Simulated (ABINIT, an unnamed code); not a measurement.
# Cs2H6Pt (Fm-3m): one GW calculation in two programs, part 3 of 3

Wanted: a cross-check of GW on Cs2H6Pt (Fm-3m) between programs and kinds of potentials.

ABINIT 10.8.3 and the unnamed code; LDA and many-body steps on it, plane waves. Known limits of the many-body steps: not at the basis limit; no spin polarisation; d states lean on the start; no spin-orbit coupling; coarse k mesh.

So far. Step 6 (ABINIT, norm-conserving, contour deformation): Against G0W0 in ABINIT (2×2×2 mesh, 140 bands, screening to 114.3 eV, Godby-Needs plasmon pole), the gap moves by −0.035 eV. Step 7 (unnamed code, norm-conserving, Godby-Needs plasmon pole): Against G0W0 in ABINIT (2×2×2 mesh, 140 bands, screening to 114.3 eV, Godby-Needs plasmon pole), the gap moves by +0.107 eV.

### 8. The unnamed code, PAW, contour deformation

This step: G0W0 on LDA, plane waves, PAW.

input.yaml reads:

```yaml
crystal:
  lattice:
    - [0.0, 4.4861747, 4.4861747]
    - [4.4861747, 0.0, 4.4861747]
    - [4.4861747, 4.4861747, 0.0]
  atoms:
    - { symbol: Cs, position: [0.75, 0.75, 0.75] }
    - { symbol: Cs, position: [0.25, 0.25, 0.25] }
    - { symbol: H, position: [0.81686177, 0.81686177, 0.18313823] }
    - { symbol: H, position: [0.18313823, 0.81686177, 0.18313823] }
    - { symbol: H, position: [0.81686177, 0.18313823, 0.18313823] }
    - { symbol: H, position: [0.18313823, 0.18313823, 0.81686177] }
    - { symbol: H, position: [0.81686177, 0.18313823, 0.81686177] }
    - { symbol: H, position: [0.18313823, 0.81686177, 0.81686177] }
    - { symbol: Pt, position: [0.0, 0.0, 0.0] }
kpoints:
  mp_grid: { grid: [2, 2, 2] }
hamiltonian:
  xc: lda
scf:
  occupations: { method: fixed }
gw:
  n_empty_bands: 119
  ecut_chi: 114.29
  qp_bands: [v2, c2]
  qp_kpoints: [[0.5, 0.5, 0.0], [0.0, 0.0, 0.0]]
  screening: { model: contour_deformation }
```

On the command line:

```console
dft run input.yaml --threads 4 --pin off --max-ram 7372MiB --backend cpu --events-out ev --progress --plain --runs-dir out
```

Numbers of over 12 decimals in the logs are rounded to 6 here.

The log of the run:

```text
[...]
Crystal: 9 atoms, lattice volume = 180.575 Å³
Basis set: ecut = 420 eV, 3527 PW (Γ)
Bands: 30, of which v1, the nominal top of the filled ones, is band 21 counted from 1 (20 counted from 0)
Symmetry: 48 space group operations
[...]
k-points: 3 of 8
[...]
SCF iter   1: F=—  HF=-23352.304356 eV  |F-HF|=—  |Δ(HF+E_count)|=         —  Δρ=8.56e-3  dr2=9.81e-2  ethr=1.77e-3  ⟨swp⟩=4.7  Hψ=348  notcnv=0  defer=15
[...]
SCF iter   7: F=-23352.273378 eV  HF=-23352.273378 eV  |F-HF|=3.40e-8  |Δ(HF+E_count)|=   4.70e-7  Δρ=2.28e-6  dr2=2.02e-8  ethr=2.38e-10  ⟨swp⟩=13.7  Hψ=479  notcnv=0
SCF 1 converged in 7 iterations: F = -23352.273378 eV  dr2 = 2.02e-8
[...]
NSCF: frozen V_eff on 3 k-points
G₀W₀ screening: q 1/3
[... further progress lines ...]
[...]
SCF converged after 7 iterations
Free energy (F): -23352.273378 eV
[...]
Internal energy: -23352.273378 eV  (E = F + TS)
E sigma→0 (E₀):  -23352.273378 eV
Fermi energy:    1.925049 eV
[...]
--- Band table (eV) ---
  k-point 0: bands = [... 17 lower, 1.1254, 1.3907, 1.3907, 1.3907, 6.0551, 6.5741, 6.5741, 9.5639, ... 5 higher]
  k-point 1: bands = [... 17 lower, 1.0882, 1.4339, 1.7054, 1.7054, 6.8058, 6.8058, 7.3320, 7.8565, ... 5 higher]
  k-point 2: bands = [... 17 lower, 1.0634, 1.1922, 1.9250, 1.9250, 5.5347, 7.3017, 7.4538, 8.2067, ... 5 higher]
--- G₀W₀: contour deformation, 6 samples at zero and on the imaginary axis and 1 off it, 8 q-points, 119 empty bands' worth ---
[...]
0    20      1.3907   -14.9550     2.3809   -11.4407  0.7896     0.2383     0.2573  root
     0    21      1.3907   -14.9550     2.3809   -11.4407  0.7896     0.2383     0.2573  root
     0    22      6.0551    -3.5378    -2.9947    -7.5367  0.8444     7.0717     7.0593  root
     0    23      6.5741    -7.8539    -2.8939   -12.2510  0.8281     8.1061     8.0773  root
     2    20      1.9250   -15.9998     2.3613   -12.5551  0.7928     0.8257     0.8417  root
     2    21      1.9250   -15.9998     2.3613   -12.5551  0.7928     0.8257     0.8417  root
     2    22      5.5347    -6.6396    -2.5634   -10.3296  0.8357     6.6758     6.6613  root
     2    23      7.3017    -5.2952    -3.1207    -9.7770  0.8359     8.6878     8.6627  root
```

Wall time 5 s (4 threads of Arm Neoverse V1, shared host); peak memory 0.53 GiB; 17 s of CPU time.

Numbers from this step:

* G0W0 gap on the points computed: 5.820 eV
* starting gap on the mesh: 3.610 eV
* Z at the valence top: 0.7928
* Z at the conduction bottom: 0.8357
* k of the valence top: 0, -0.5, -0.5
* k of the conduction bottom: 0, -0.5, -0.5
* gap by the linearised equation: 5.850 eV

Against G0W0 in ABINIT (2×2×2 mesh, 140 bands, screening to 114.3 eV, contour deformation), the gap moves by +0.128 eV.

### 9. The unnamed code, norm-conserving, contour deformation

This step: G0W0 on LDA, plane waves, norm-conserving pseudopotentials.

Changes to input.yaml since step 8:

```diff
@@ -19,2 +19,3 @@
   xc: lda
+  pseudopotentials: { kind: nc, accuracy: standard }
 scf:
@@ -27 +28,4 @@
   screening: { model: contour_deformation }
+  pair_densities: pseudo
+basis:
+  ecutwfc: 925.19
```

The log of the run:

```text
[...]
Crystal: 9 atoms, lattice volume = 180.575 Å³
Basis set: ecut = 925.19 eV, 11575 PW (Γ)
Bands: 30, of which v1, the nominal top of the filled ones, is band 21 counted from 1 (20 counted from 0)
Symmetry: 48 space group operations
[...]
k-points: 3 of 8
[...]
0    22      6.0893    -2.7533    -2.9900    -6.6607  0.8445     7.0169     7.0066  root
     0    23      6.6104    -6.2374    -2.8845   -10.5271  0.8273     8.0402     8.0155  root
     2    20      1.9581   -15.1345     2.3611   -11.6269  0.7927     0.7935     0.8116  root
     2    21      1.9581   -15.1345     2.3611   -11.6269  0.7927     0.7935     0.8116  root
     2    22      5.5695    -5.2407    -2.5608    -8.8544  0.8354     6.6350     6.6225  root
     2    23      7.3398    -4.0534    -3.1216    -8.3941  0.8349     8.5784     8.5588  root
[key lines of the parts left out:]
SCF converged after 11 iterations
Free energy (F): -4929.255348 eV
Fermi energy:    1.958051 eV
```

The job ended after 9.6 s (4 threads; peak memory 0.9 GiB; 35 s of CPU time).

Numbers from this step:

```yaml
g0w0_gap_on_the_points_computed: 5.811 eV
starting_gap_on_the_mesh: 3.611 eV
k_of_the_valence_top: 0, -0.5, -0.5
k_of_the_conduction_bottom: 0, -0.5, -0.5
gap_by_the_linearised_equation: 5.842 eV
```

Against G0W0 in ABINIT (2×2×2 mesh, 140 bands, screening to 114.3 eV, contour deformation), the gap moves by +0.119 eV.

### 10. Side by side

Times are wall times on the hardware named with each run, good to a factor of about two. A run's time includes the screening step that it read.

| run | mesh | bands | screening cutoff (eV) | DFT gap (eV) | gap on the mesh (eV) | direct (eV) | ε∞ used | time |
| --- | --- | --- | --- | --- | --- | --- | --- | --- |
| ABINIT, norm-conserving, Godby-Needs plasmon pole | 2×2×2 | 140 | 114.3 | 3.620 | 5.727 | 5.727 | 2.77 | - |
| ABINIT, norm-conserving, contour deformation | 2×2×2 | 140 | 114.3 | 3.620 | 5.692 | 5.692 | 2.78 | - |
| unnamed code, norm-conserving, Godby-Needs plasmon pole | 2×2×2 | 140 | 114.29 | 3.611 | 5.834 | - | 2.77 | 9.8 s |
| unnamed code, PAW, contour deformation | 2×2×2 | 140 | 114.29 | 3.610 | 5.820 | - | 2.77 | 5 s |
| unnamed code, norm-conserving, contour deformation | 2×2×2 | 140 | 114.29 | 3.611 | 5.811 | - | 2.77 | 9.6 s |

### 11. What came out

```
ABINIT, norm-conserving, Godby-Needs plasmon pole : 5.727 eV
ABINIT, norm-conserving, contour deformation      : 5.692 eV
unnamed code, norm-conserving, Godby-Needs plasmon pole : 5.834 eV
unnamed code, PAW, contour deformation                  : 5.820 eV
unnamed code, norm-conserving, contour deformation      : 5.811 eV
known limits                                      : not at the basis limit; no spin polarisation; d states lean on the start; no spin-orbit coupling; coarse k mesh
```

In words: unnamed code, norm-conserving, Godby-Needs plasmon pole lies +0.107 eV from ABINIT, norm-conserving, Godby-Needs plasmon pole; the starts differ by −0.008 eV and the shifts by +0.115 eV. The unnamed code solves the quasiparticle equation for its root while ABINIT linearises it; linearised, the unnamed code gives 5.852 eV, +0.125 eV from ABINIT. The unnamed code, PAW, contour deformation lies +0.128 eV from ABINIT, norm-conserving, contour deformation; the starts differ by −0.010 eV and the shifts by +0.138 eV. The unnamed code solves the quasiparticle equation for its root while ABINIT linearises it; linearised, the unnamed code gives 5.850 eV, +0.158 eV from ABINIT. The unnamed code, norm-conserving, contour deformation lies +0.119 eV from ABINIT, norm-conserving, contour deformation; the starts differ by −0.008 eV and the shifts by +0.127 eV. The unnamed code solves the quasiparticle equation for its root while ABINIT linearises it; linearised, the unnamed code gives 5.841 eV, +0.149 eV from ABINIT. Rows with PAW differ in potentials and in the treatment of core-valence exchange; only pairs with norm-conserving files and the same frequency model test the programs themselves. The unnamed code builds its density on the GW mesh itself and its time holds the whole chain; ABINIT read a density from a denser mesh. Bands and cutoff are finite, so the gap is not at the basis limit. The miss can reach some tenths of an eV and take either sign; the mesh is an error of its own. In the G0W0 runs levels were corrected at 2 k points alone, so a gap called «on the mesh» is the least over those, and an edge elsewhere would be missed. The 2×2×2 mesh is coarse for this cell (its supercell is 13 Å along the shortest edge). The RPA ε∞ on it, from the LDA start, is 2.77; such meshes misread the long-range screening, most where the gap is narrow. The runs have no spin polarisation. For a closed low-spin shell that is the natural state; where a d or f shell is open it is a constraint, and the gap is then not the crystal's own. With d states at the gap, one-shot GW leans hard on its start. The many-body steps are scalar-relativistic: spin-orbit coupling is not in them.

[Paths, hosts, dates, memory and timing lines, banners, echoed tables and standing remarks are left out of the program output.]

[Logs are printed without paths, hosts, clocks, repeated set-up lines and the standing remarks that a program may print on its own settings, such as how far it seeks lower states.]

[Runs of the session that timed out or met a known fault of the program may be left out.]

[Hosts, paths, dates, database ids (printed as entryN), source tags and the programs' standing remarks are cut or masked in the printed files.]

[G0W0 gaps are taken among the corrected bands and points alone; a level outside them can change the order at an edge.]

[Where the unnamed code stands beside ABINIT at settings called matched, ABINIT's density can come from a denser mesh and the files from another edition; pairs whose starting gaps differed by over 0.03 eV were left out, so agreement reads better than it is.]
